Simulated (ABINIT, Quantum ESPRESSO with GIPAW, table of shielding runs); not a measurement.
# NMR shieldings of RbCl in space group Pm-3m by two methods, part 2 of 2

Wanted: shieldings of RbCl in space group Pm-3m from two unrelated programs, to see how far they agree.

ABINIT 10.8.3 and Quantum ESPRESSO with GIPAW.

So far, shielding along dipole (ppm): step 4 (converse method: dipole on Rb1; PBE, zora 0, 25 Ha, 6×6×6 …) 2947.

**5. Converse method: dipole on Rb1; PBE, zora 0, 25 Ha, 4×4×4 (shifted)**

Level of this step: DFT, PBE, plane-wave PAW (JTH 2.0), scalar-relativistic datasets, non-relativistic dipole terms (zora 0), shielding from the orbital moment that a nuclear dipole induces (ABINIT).

Against the first converse run the mesh is changed, to see how fast the orbital moment converges.

Contents of run.abi:

```
ndtset 2
acell 3*1.0 Angstrom
rprim
  3.74000000 0.00000000 0.00000000
  0.00000000 3.74000000 0.00000000
  0.00000000 0.00000000 3.74000000
natom 2
ntypat 2
znucl 37 17
typat 1 2
xred
  0.00000000 0.00000000 0.00000000
  0.50000000 0.50000000 0.50000000
pseudos "Rb_PBE_JTH.xml, Cl_PBE_JTH.xml"
ecut 25
pawecutdg 50
pawovlp -1
kptopt 3
ngkpt 4 4 4
nshiftk 1
shiftk 0.5 0.5 0.5
nband 8
occopt 1
nsym 1
symmorphi 0
istwfk *1
chkprim 0
chksymbreak 0
chksymtnons 0
optforces 0
optstress 0
pawcpxocc 2
usexcnhat 0
paral_atom 0
paral_kgb 0
prtden 0
prteig 0
prtebands 0
prtgsr 0
natnd 1
iatnd 1
atndlist 1 0 0
tolvrs1 1d-11
nstep1 50
rfddk2 1
rfdir2 1 1 1
iscf2 -3
getwfk2 -1
orbmag2 2
tolwfr2 1d-18
nstep2 30
prtwf2 0
```

Run with:

```bash
$ abinit run.abi > log
```

Numbers of over 12 decimals in the logs are rounded to 6 here.

The log of the run:

```text
[... set-up and SCF cycles left out ...]

 Orbital magnetic moment computed with DFPT derivative wavefunctions

 Orbital magnetic moment, Cartesian directions :
 -2.95112557E-03  8.84060006E-10 -1.94002599E-10

 Chern vector, Cartesian directions :
 -1.73939334E-07 -2.33052325E-11 -4.20511705E-12

 Orbital magnetic moment, term-by-term breakdown :
     rho(1) CC :  -1.85147357E-03  9.35464006E-10 -8.60588697E-11
    rho(1) VV1 :   5.93891366E-04 -1.85522882E-12 -5.25110740E-12
    rho(1) VV2 :  -3.61179166E-05 -4.67840573E-12  1.48910426E-13
     rho(0) NL :   3.64369713E-03 -4.27711493E-10 -2.68882364E-10
   <L_R> terms :  -1.99652951E-03  3.82844761E-10  1.66040189E-10
 <A0.An> terms :   2.34865726E-05 -3.63421673E-15  6.43232659E-16
    Lamb terms :  -3.32807964E-03  0.00000000E+00  0.00000000E+00
 Chern vector, term-by-term breakdown :
  Ch CC :   4.37193881E-06 -2.33500287E-11 -4.25140143E-12
 Ch vv1 :  -4.54587815E-06  4.47962100E-14  4.62843761E-14
 Ch vv2 :   2.32934060E-21 -5.97966630E-22  8.11132209E-22
[...]
---- first-order wavefunction calculations are completed ----

 respfn : d/dk was computed, but no 2DTE, so no DDB output.

== END DATASET(S) ==
```

Along the dipole the shielding is 2951.1 ppm. The Chern vector, which should vanish, has length 1.7e-07.

**6. Converse method: dipole on Rb1; LDA, zora 0, 25 Ha, 4×4×4 (shifted)**

Against the PBE run at zora 0 on the same mesh, the functional is changed.

run.abi, as its differences from that of step 5:

```diff
@@ -13,3 +13,3 @@
   0.50000000 0.50000000 0.50000000
-pseudos "Rb_PBE_JTH.xml, Cl_PBE_JTH.xml"
+pseudos "Rb_LDA_JTH.xml, Cl_LDA_JTH.xml"
 ecut 25
```

Run with:

```bash
$ abinit run.abi > log
```

The log of the run:

```text
[... set-up and SCF cycles left out ...]

 Orbital magnetic moment computed with DFPT derivative wavefunctions

 Orbital magnetic moment, Cartesian directions :
 -2.89032652E-03 -4.69066939E-10  6.76130654E-12

 Chern vector, Cartesian directions :
 -2.60265616E-07 -1.54106764E-12  2.15680754E-11

 Orbital magnetic moment, term-by-term breakdown :
     rho(1) CC :  -1.82943493E-03  5.92448025E-10 -1.71364091E-10
    rho(1) VV1 :   6.02179863E-04 -1.20513814E-12 -9.50151878E-12
    rho(1) VV2 :  -3.80025614E-05  1.54687656E-11  1.54715741E-11
     rho(0) NL :   3.69223916E-03 -1.26081287E-09  3.12070247E-11
   <L_R> terms :  -2.01392585E-03  1.85033074E-10  1.40951074E-10
 <A0.An> terms :   2.17933663E-05  1.20696418E-15 -2.75611511E-15
    Lamb terms :  -3.32517556E-03  0.00000000E+00  0.00000000E+00
 Chern vector, term-by-term breakdown :
  Ch CC :   4.46147406E-06 -1.54948254E-12  2.14826833E-11
 Ch vv1 :  -4.72173967E-06  8.41490775E-15  8.53921275E-14
 Ch vv2 :  -4.02340650E-21 -2.34356846E-21 -5.07138768E-22
[...]
---- first-order wavefunction calculations are completed ----

 respfn : d/dk was computed, but no 2DTE, so no DDB output.

== END DATASET(S) ==
```

Along the dipole the shielding is 2890.3 ppm. The Chern vector, which should vanish, has length 2.6e-07. In mesh series on salts like this, lengths over 2.5e-7 went with errors from several ppm on light ions to many hundreds on heavy ones, so the run counts as not converged.

**7. Cost against result**

The runs with the dipole on the other atom differ from those above in iatnd alone.

```csv
level,dipole on,shielding along it (ppm),Chern vector
"PBE, zora 0, 25 Ha, 6×6×6 (shifted)",Rb1,2946.9,9.4e-09
"PBE, zora 0, 25 Ha, 6×6×6 (shifted)",Cl2,799.3,3.3e-08
"PBE, zora 0, 25 Ha, 4×4×4 (shifted)",Rb1,2951.1,1.7e-07
"PBE, zora 0, 25 Ha, 4×4×4 (shifted)",Cl2,818.5,4.7e-07
"LDA, zora 0, 25 Ha, 4×4×4 (shifted)",Rb1,2890.3,2.6e-07
"LDA, zora 0, 25 Ha, 4×4×4 (shifted)",Cl2,775.3,7.1e-07
```

Isotropic shieldings in ppm, all without the macroscopic shape term. Core time is summed over the runs of a row, on shared hosts.

```
                          method  functional  relativity  cutoff            mesh  core time   σ Rb1  σ Cl2
                           GIPAW         PBE      scalar   55 Ry           7×7×7    6.2 min  2961.7  789.6
                        converse         PBE      zora 0   25 Ha  6×6×6, shifted          -  2946.9  799.3
converse (too coarse for a site)         PBE      zora 0   25 Ha  4×4×4, shifted          -  2951.1  818.5
converse (too coarse for a site)         LDA      zora 0   25 Ha  4×4×4, shifted          -  2890.3  775.3
```

**8. Summary of results**

```yaml
sigma_iso_of_87rb_rb1_gipaw: 2961.7 ppm
sigma_iso_of_87rb_rb1_converse_zora_0: 2946.9 ppm
sigma_iso_of_35cl_cl2_gipaw: 789.6 ppm
sigma_iso_of_35cl_cl2_converse_zora_0: 799.3 ppm
```

Without spin-orbit coupling the converse values lie -14.7 ppm (Rb1) and +9.6 ppm (Cl2) from GIPAW's. From mesh 4×4×4, shifted to 6×6×6, shifted the converse values move by -4.2 ppm (Rb1) and -19.2 ppm (Cl2). LDA in place of PBE moves Rb1 by -60.8 ppm and Cl2 by -43.2 ppm. The mesh is too coarse for a site at least, so part of that may be mesh error. This build of gipaw.x prints that it isn't audited and that its numbers are no references by themselves. GIPAW's mesh and the cutoffs were not varied. Atoms are fixed at the given structure, with no thermal motion. The shape term of a sphere, left out, would add about 11 ppm to every shielding, by GIPAW's valence susceptibility. The CsCl type is a high-pressure form for this salt, here at the volume of its database entry.

[Banner, clock, file and dataset-listing lines were taken out of the logs.]

[Logs are printed without paths, hosts, clocks, repeated set-up lines and the standing remarks that a program may print on its own settings, such as how far it seeks lower states.]

[Hosts, paths, dates, database ids (printed as entryN), source tags and the programs' standing remarks are cut or masked in the printed files.]

[This study's Quantum ESPRESSO runs used a patched development version (8.0dev).]
